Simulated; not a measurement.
Entries from a set of simulations; values are calculated unless marked as measured.

```json
{"subject": "Polarisability and absorbance of two-dimensional FeH2SO (model structure)", "lattice_ang": [[3.533, -0.7648, -0.0], [1.1147, 3.8712, -0.0], [-0.0, -0.0, 32.5561]], "atoms": [["Fe", 0.1144, 0.5307, 0.3022], ["S", 0.0555, 0.0309, 0.3435], ["O", 0.61, 0.531, 0.2724], ["H", 0.3918, 0.0122, 0.3623], ["H", 0.6216, 0.3569, 0.2517]], "method": "DFT, PBE+U, plane-wave PAW, default files, scalar-relativistic, independent-particle optical response without local fields (and 1 further level or step)", "program": "unnamed code", "settings_of_one_run": "response mesh 10×10×1, line width 0.1 eV, cutoff 420 eV, Gaussian occupations, smearing width 0.02 eV, geometry partly relaxed, collinear spin, starting moments 3 0 0 0 0 μB", "cost": "3 runs, 15 min in all on 4 threads of Intel Xeon 6975P-C (Granite Rapids), shared host (the runs of this entry)", "notes": "The run is spin-polarised, with a total moment of 4.00 μB a cell (absolute 4.02). Values taken over the cell’s volume include its vacuum. The program’s warnings: optics gap not shown off mesh. Excitons and phonon-assisted transitions are missing, and so are local fields. The magnetic state comes from one start and need not be the lowest.", "results": {"gap_on_the_path": "2.80 eV", "static_polarisability_along_x": "1.09 Å", "onset_0p5_absorbance_or_the_direct_gap_if_higher": "4.04 eV", "strongest_absorbance_peak": "10.6 eV", "peak_absorbance": "9.70 %"}}
```

[Logs are printed without paths, hosts, clocks, repeated set-up lines and the standing remarks that a program may print on its own settings, such as how far it seeks lower states.]

[Hosts, paths, dates, database ids (printed as entryN), source tags and the programs' standing remarks are cut or masked in the printed files.]
